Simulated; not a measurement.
**Cu_Zr in ZrO2 (P2_1/c): charge-transition levels and formation energies**

Wanted: the transition levels of a substitutional impurity in ZrO2 (P2_1/c), from a cell of 96 host atoms with 1 Zr taken out and 1 Cu put in.

Program: an electronic-structure code. Level of theory: place-levels on r2SCAN runs: charge-transition levels and formation energies with image-charge correction and potential alignment at the atomic sites; PAW set soft_1. Results are calculated unless marked as measured.

Most raw output is cut from this account.

## (1) Set-up

The cell holds 96 atoms: 31 Zr, 64 O and 1 Cu. Its edges and angles: a = 10.304 Å, b = 10.454 Å, c = 10.658 Å, α = 90.0°, β = 99.4°, γ = 90.0°. It derives from ZrO2 (space group P2_1/c). Nearest the centre at fractional (0.638, 0.521, 0.605): Cu88 at 0.00 Å, O90 at 2.05 Å, O24 at 2.07 Å, O68 at 2.15 Å, O77 at 2.16 Å, O91 at 2.17 Å, O93 at 2.26 Å, O58 at 2.27 Å.

Screening for the image-charge correction: ε∞ = principal values (4.99, 5.46, 5.48), ε0 = principal values (17.55, 22.75, 24.92), computed on the host (DFPT, PBEsol, on the r2SCAN cell), and a cell off the functional's own equilibrium shifts the ionic part.

The cell's shortest repeat is 10.3 Å.

## (2) What was run first

A transition level is the Fermi level at which two charge states cost the same, so each charge needs its own total energy, at its own relaxed structure.

Each atom starts 0.05 Å or so off its site in a random direction. Forces are taken at one point at (¼, ¼, ¼). The cell holds 2 electrons more than the neutral one, with a uniform background that keeps it neutral on the whole. The electron count is odd, so at least one spin is unpaired; this run locks the moment at 1 μB.

The sampling was tested on the host first: at the k-points planned (1x1x1 shifted 0.25 0.25 0.25) its energy lies 0.000 eV an atom from the dense-mesh value, under the bound of 0.02 eV set for this test; that bounds the host's error, not the defect's.

One of the inputs; charge, spin and start change from state to state.

qm2_M1.relax/input.yaml reads:

```yaml
crystal:
  lattice:
    - [10.30448712, 0.0, 0.00352834]
    - [0.0, 10.45403705, 0.0]
    - [-1.74354127, 0.0, 10.51483505]
  atoms:
    - { symbol: Zr, position: [0.36192815, 0.47894413, 0.39512011] }
    - { symbol: Zr, position: [0.36192815, 0.27105587, 0.14512011] }
[... 8 atom lines left out ...]
    - { symbol: O, position: [0.4653976, 0.33315554, 0.32798761] }
[... 11 atom lines left out ...]
    - { symbol: O, position: [0.4653976, 0.33315554, 0.82798761] }
    - { symbol: O, position: [0.4653976, 0.41684446, 0.57798761] }
[... 18 atom lines left out ...]
    - { symbol: O, position: [0.27519842, 0.62868602, 0.51104655] }
[... 5 atom lines left out ...]
    - { symbol: Zr, position: [0.86192815, 0.47894413, 0.39512011] }
[... 8 atom lines left out ...]
    - { symbol: O, position: [0.72480158, 0.37131398, 0.48895345] }
[... 2 atom lines left out ...]
    - { symbol: Zr, position: [0.86192815, 0.47894413, 0.89512011] }
    - { symbol: Zr, position: [0.86192815, 0.27105587, 0.64512011] }
[... 5 atom lines left out ...]
    - { symbol: O, position: [0.72480158, 0.37868602, 0.73895345] }
[... 3 atom lines left out ...]
    - { symbol: O, position: [0.9653976, 0.41684446, 0.57798761] }
[... 2 atom lines left out ...]
    - { symbol: Zr, position: [0.63807185, 0.72894413, 0.35487989] }
[... 1 atom line left out ...]
    - { symbol: O, position: [0.5346024, 0.58315554, 0.42201239] }
[... 8 atom lines left out ...]
    - { symbol: Zr, position: [0.86192815, 0.77105587, 0.64512011] }
    - { symbol: Zr, position: [0.63807185, 0.72894413, 0.85487989] }
    - { symbol: Cu, position: [0.63807185, 0.52105587, 0.60487989], spin: 1.0 }
    - { symbol: O, position: [0.5346024, 0.58315554, 0.92201239] }
    - { symbol: O, position: [0.5346024, 0.66684446, 0.67201239] }
    - { symbol: O, position: [0.77519842, 0.62868602, 0.51104655] }
[... 1 atom line left out ...]
    - { symbol: O, position: [0.77519842, 0.62131398, 0.76104655] }
[... 2 atom lines left out ...]
    - { symbol: O, position: [0.9653976, 0.91684446, 0.57798761] }
  host:
    repeats: [2, 2, 2]
    atoms:
      - { symbol: Zr, position: [0.7238563, 0.95788826, 0.79024022] }
      - { symbol: Zr, position: [0.7238563, 0.54211174, 0.29024022] }
      # ... 10 more atoms of the perfect host
total_charge: -2
basis:
  ecutwfc: 500
  xc_grid: 2
hamiltonian:
  xc: r2scan
  pseudopotentials: { kind: paw, paw: { folder: soft_1 } }
kpoints:
  mp_grid: { grid: [1, 1, 1], shift: [0.25, 0.25, 0.25] }
magnetization:
  spin_polarized: true
  initial_magnetization: 1
  spin_locking: { lock_magnetization: hard }
scf:
  occupations: { method: fixed }
  max_iter: 60
output:
  forces: true
  charged_corrections:
    epsilon: [[5.41, 0.0, 0.17], [0.0, 5.46, 0.0], [0.17, 0.0, 5.06]]
    static_epsilon: [[24.57, 0.0, 1.56], [0.0, 22.75, 0.0], [1.56, 0.0, 17.9]]
    defect_position: [0.638072, 0.521056, 0.60488]
relax:
  f_tol: 0.02
  max_steps: 80
  random_displacement: { amplitude: 0.05, seed: 8532 }
checkpoint:
  write: "../qm2_M1.relax.run"
  compress: false
  write_wavefunctions: true
  write_every: 100000
```

Started as:

```bash
dft run input.yaml --threads 5 --pin off --max-ram 37683MiB --backend cuda --events-out ev --progress --plain --runs-dir out
```

The relaxed structure is kept and the sampling changed to a 2×2×2 shifted mesh.

The run of this state that the levels use, under r2SCAN:

qm2_M1.point/input.yaml reads:

```yaml
crystal:
  checkpoint: "../qm2_M1.relax.run"
  host: checkpoint
total_charge: -2
basis:
  ecutwfc: 500
  xc_grid: 2
hamiltonian:
  xc: r2scan
  pseudopotentials: { kind: paw, paw: { folder: soft_1 } }
kpoints:
  mp_grid: { grid: [2, 2, 2], shift: [0.5, 0.5, 0.5] }
magnetization:
  spin_polarized: true
  initial_magnetization: 1
  spin_locking: { lock_magnetization: hard }
scf:
  occupations: { method: fermi_dirac, width: 0.01 }
  max_iter: 60
output:
  forces: true
  eigenvalues: true
  charged_corrections:
    epsilon: [[5.41, 0.0, 0.17], [0.0, 5.46, 0.0], [0.17, 0.0, 5.06]]
    static_epsilon: [[24.57, 0.0, 1.56], [0.0, 22.75, 0.0], [1.56, 0.0, 17.9]]
    defect_position: [0.638072, 0.521056, 0.60488]
  eigenstates: { localisation: true }
  populations: true
  efg: {}
  band_densities: [{ bands: [v1, v1] }, { bands: [c1, c1] }]
  write_density: true
  write_potential: true
  volumetric_format: npy
  elf: true
checkpoint:
  read: "../qm2_M1.relax.run"
  write: "../qm2_M1.point.run"
  compress: false
  write_wavefunctions: false
  write_every: 100000
```

Relaxations under r2SCAN at one point at (¼, ¼, ¼); times on 1 × NVIDIA H100 80GB HBM3 with 5 threads of AMD EPYC 7R13 (Zen 3), shared host:

```
charge  moment (μB)  occupations    outcome  steps  largest displacement against the far atoms (Å)  time
    −2            1        fixed  converged      9                                            0.26  23 s
    −1            0        fixed  converged     15                                            0.33  35 s
    −1            2        fixed  converged      7                                            0.28  21 s
     0            1        fixed  converged     16                                            0.34  52 s
     0            3        fixed  converged     11                                            0.30  28 s
    +1            0        fixed  converged     10                                            0.35  22 s
    +1            4        fixed  converged     13                                            0.32  35 s
    +1            2        fixed  converged     13                                            0.36  34 s
```

Single points under r2SCAN at a 2×2×2 shifted mesh; times on 1 × NVIDIA H100 80GB HBM3 with 5 threads of AMD EPYC 7R13 (Zen 3), shared host:

```
charge  moment (μB)  occupations    outcome  time
    −2            1  fermi-dirac  converged  33 s
    −1            0  fermi-dirac  converged  14 s
    −1            2  fermi-dirac  converged  32 s
     0            1  fermi-dirac  converged  35 s
     0            3  fermi-dirac  converged  34 s
    +1            0  fermi-dirac  converged  12 s
    +1            4  fermi-dirac  converged  33 s
    +1            2  fermi-dirac  converged  36 s
```

Distances (Å) from Cu88 to the nearest atoms after relaxation with r2SCAN:

```
charge  moment (μB)      1.      2.      3.      4.      5.      6.
    −2            1  O 1.92  O 2.09  O 2.10  O 2.14  O 2.29  O 2.38
    −1            0  O 1.86  O 1.86  O 2.01  O 2.03  O 2.31  O 2.32
    −1            2  O 1.93  O 1.97  O 2.04  O 2.11  O 2.13  O 2.26
     0            1  O 1.86  O 1.88  O 2.01  O 2.07  O 2.11  O 2.16
     0            3  O 1.93  O 1.96  O 2.04  O 2.08  O 2.14  O 2.20
    +1            0  O 1.87  O 1.89  O 1.99  O 2.00  O 2.00  O 2.12
    +1            4  O 1.93  O 1.98  O 2.01  O 2.03  O 2.11  O 2.15
    +1            2  O 1.87  O 1.87  O 2.00  O 2.02  O 2.10  O 2.14
```

## (3) Placing the levels, r2SCAN

A charged cell interacts with its images and the background, and its potential has another zero than the host's. place-levels removes the first by a point-charge model, screened by the static dielectric constant since the ions have relaxed around the charge, and the second by comparing potentials at atoms far from the defect.

The host is a run of the defect-free crystal in the same cutoffs, grids and k-points, so that basis and sampling errors cancel in part in the differences. The host is run in a cell of 12 atoms on a matching mesh. Its band edges are searched through the zone by a band path, so the gap is smaller than, or equal to, that on the mesh. Chemical potentials are energies per atom of Zr (hcp) and Cu (fcc), run with the same functional and cutoff.

levels.point.yaml reads:

```yaml
host:
  run: host.point.run
states: [qm2_M1.point.run, qm1.point.run, qm1_M2.point.run, q0_M1.point.run, q0_M3.point.run, qp1.point.run, qp1_M4.point.run, qp1_M2.point.run]
geometry_from:
  qm2_M1.point.run: qm2_M1.relax.run
  qm1.point.run: qm1.relax.run
  qm1_M2.point.run: qm1_M2.relax.run
  q0_M1.point.run: q0_M1.relax.run
  q0_M3.point.run: q0_M3.relax.run
  qp1.point.run: qp1.relax.run
  qp1_M4.point.run: qp1_M4.relax.run
  qp1_M2.point.run: qp1_M2.relax.run
  host.point.run: host.relax.run
chemical_potentials:
  Zr:
    energy: -4195.051571
    dataset: "<sha256 of the dataset>"
  Cu:
    energy: -6631.253193
    dataset: "<sha256 of the dataset>"
epsilon:
  - [5.41, 0.0, 0.17]
  - [0.0, 5.46, 0.0]
  - [0.17, 0.0, 5.06]
static_epsilon:
  - [24.57, 0.0, 1.56]
  - [0.0, 22.75, 0.0]
  - [1.56, 0.0, 17.9]
vertical:
  - { from: qm2_M1.point.run, to: qm2_M1.point_neutral.run }
  - { from: qm1.point.run, to: qm1.point_neutral.run }
  - { from: qm1_M2.point.run, to: qm1_M2.point_neutral.run }
  - { from: qp1.point.run, to: qp1.point_neutral.run }
  - { from: qp1_M4.point.run, to: qp1_M4.point_neutral.run }
  - { from: qp1_M2.point.run, to: qp1_M2.point_neutral.run }
```

Started as:

```bash
dft place-levels levels.point.yaml -- --threads 5 --pin off --max-ram 37683MiB
```

Wall time 0.89 s (5 threads of AMD EPYC 7R13 (Zen 3), shared host).

Under r2SCAN the gap is 4.16 eV, (+1/0) 0.00, (0/−1) 0.17, (−1/−2) 1.43 eV.

Levels between the charges placed, in eV above the valence top:

```
        gap (eV)  (+1/0)  (0/−1)  (−1/−2)
r2SCAN      4.16    0.00    0.17     1.43
```

Corrections by state:

```
charge  moment (μB)  image terms and alignment (eV)  band filling (eV)                                  ε used  over the lowest of its charge, as the program ranks them, band filling apart (eV)
    +1          2.0                          -0.099                  -  principal values (17.55, 22.75, 24.92)                                                                              0.000
     0          1.0                           0.000                  -                                       -                                                                              0.000
    −1          2.0                           0.213                  -  principal values (17.55, 22.75, 24.92)                                                                              0.000
    −2          1.0                           0.572                  -  principal values (17.55, 22.75, 24.92)                                                                              0.000
    +1          4.0                          -0.016                  -  principal values (17.55, 22.75, 24.92)                                                                              0.080
    +1          0.0                          -0.095                  -  principal values (17.55, 22.75, 24.92)                                                                              0.140
     0          3.0                           0.000                  -                                       -                                                                              0.062
    −1          0.0                           0.221                  -  principal values (17.55, 22.75, 24.92)                                                                              0.477
```

The charged structures listed were also run neutral, and place-levels reads from each pair, by the potential or the spins, how wide the charge is by which they differ; that can be the carrier of either run.

```
charge  rms radius (Å)  spread where it is widest against the cell (Å)  wide from (Å)  reading
    +1             3.0                                            1.86           1.76     wide
    −1             5.6                                            3.36           1.81     wide
    −2             4.5                                            2.78           1.76     wide
```

The neutral runs of these pairs need not share the spin of the lowest neutral state, and very wide values only mean spread over the cell.

From the program's caveats on the states, each cut to its opening words:

- charge +1 (2 μB): it parts from the run at its places by a charge that spreads by about 1.9 Å along one vector (1.8 Å or more is wide), by its potential at epsilon [[5.41, 0, [...]
- charge +1 (2 μB), −1 (2 μB), +1 (4 μB): its displacements don't fall off away from the defect: farther atoms stand 0.019 Å off the host's places
- charge +1 (2 μB), 0 (1 μB), −1 (2 μB), −2 (1 μB), +1 (4 μB), 0 (3 μB): flagged: stability check not made
- charge 0 (1 μB): the far atoms show a dipole or second moment of the defect's charge, for which the correction takes or leaves out 0.06 eV: further moments aren't read, and the [...]
- charge 0 (1 μB): its displacements don't fall off away from the defect: farther atoms stand 0.026 Å off the host's places
- charge −1 (2 μB): it parts from the run at its places by a charge that spreads by about 3.4 Å along one vector (1.8 Å or more is wide), by its potential at epsilon [[5.41, 0, [...]
- charge −2 (1 μB): it parts from the run at its places by a charge that spreads by about 2.8 Å along one vector (1.8 Å or more is wide), by its potential at epsilon [[5.41, 0, [...]
- charge −2 (1 μB): its displacements don't fall off away from the defect: farther atoms stand 0.017 Å off the host's places
- charge +1 (4 μB): the far atoms show a dipole or second moment of the defect's charge, for which the correction takes or leaves out 0.078 eV: further moments aren't read, and [...]
- charge +1: the far atoms show a dipole or second moment of the defect's charge, for which the correction takes or leaves out 0.111 eV: further moments aren't read, and [...]
- charge +1: its displacements don't fall off away from the defect: farther atoms stand 0.031 Å off the host's places
- charge 0 (3 μB): its displacements don't fall off away from the defect: farther atoms stand 0.015 Å off the host's places
- charge −1: it parts from the run at its places by a charge that spreads by about 2 Å along one vector (1.8 Å or more is wide), by the spins about the atoms, where the [...]
- charge −1: its displacements don't fall off away from the defect: farther atoms stand 0.024 Å off the host's places

The host's formation energy from the elements is -3.743 eV per atom; it sets how far the chemical potentials can move.

[end of part 1 of 2]

[Logs are printed without paths, hosts, clocks, repeated set-up lines and the standing remarks that a program may print on its own settings, such as how far it seeks lower states.]

[Hosts, paths, dates, database ids (printed as entryN), source tags and the programs' standing remarks are cut or masked in the printed files.]

[Where a table of states has a column of steps, it counts the stored structures, which are thinned; the runs took as many ionic steps or more.]

[A defect's name tells the site on which it was built; relaxed atoms can leave that site.]

[For some hosts the program warned that the k-mesh of the response run may be too coarse for force constants and the static dielectric constant; such warnings are not shown here.]
